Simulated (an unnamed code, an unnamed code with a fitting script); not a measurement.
Planning a run of the unnamed code on KIO3 (R3c). The input:

```yaml
crystal:
  lattice:
    - [3.0401749732, 1.7552458391, 4.9316884594]
    - [-3.0401749732, 1.7552458391, 4.9316884594]
    - [0.0, -3.5104916783, 4.9316884594]
  atoms:
    - { symbol: K, position: [0.249772902, 0.249772902, 0.249772902] }
    - { symbol: K, position: [0.749772902, 0.749772902, 0.749772902] }
    - { symbol: I, position: [0.9986199917, 0.9986199917, 0.9986199917] }
    - { symbol: I, position: [0.4986199917, 0.4986199917, 0.4986199917] }
    - { symbol: O, position: [0.235516133, 0.7359710054, 0.8424991179] }
    - { symbol: O, position: [0.8424991179, 0.235516133, 0.7359710054] }
    - { symbol: O, position: [0.7359710054, 0.8424991179, 0.235516133] }
    - { symbol: O, position: [0.735516133, 0.3424991179, 0.2359710054] }
    - { symbol: O, position: [0.2359710054, 0.735516133, 0.3424991179] }
    - { symbol: O, position: [0.3424991179, 0.2359710054, 0.735516133] }
kpoints:
  mp_grid: { grid: [3, 3, 3] }
hamiltonian:
  xc: lda
  pseudopotentials: { kind: nc, xc_functional: pbe }
scf:
  occupations: { method: fixed }
  lower_state_search: "off"
  convergence: { dr2_threshold: 1.0e-09 }
output:
  rpa_energy:
    ecut_chi_ladder: [180, 210, 240, 270, 300]
    long_wavelength: optical_limit
    n_empty_bands: 658
basis:
  ecutwfc: 1240.0
  xc_grid: 3
```

```sh
dft run input.yaml --threads 16 --pin off --max-ram 64512MiB --backend cuda --events-out ev --progress --plain --runs-dir out --devices 1 --max-vram 78GiB
```

Q: How long will it take on 1 × NVIDIA GB200 (shared by 2 runs) with 16 threads of Arm Neoverse V2, shared host, and how much memory?

It took 4 min; on shared hardware allow 2 min to 8.1 min. Peak host memory was 8.2 GiB.

[Paths, hosts, dates, memory and timing lines, banners, echoed tables and standing remarks are left out of the program output.]

[Logs are printed without paths, hosts, clocks, repeated set-up lines and the standing remarks that a program may print on its own settings, such as how far it seeks lower states.]

[Runs of the session that timed out or met a known fault of the program may be left out.]

[Hosts, paths, dates, database ids (printed as entryN), source tags and the programs' standing remarks are cut or masked in the printed files.]
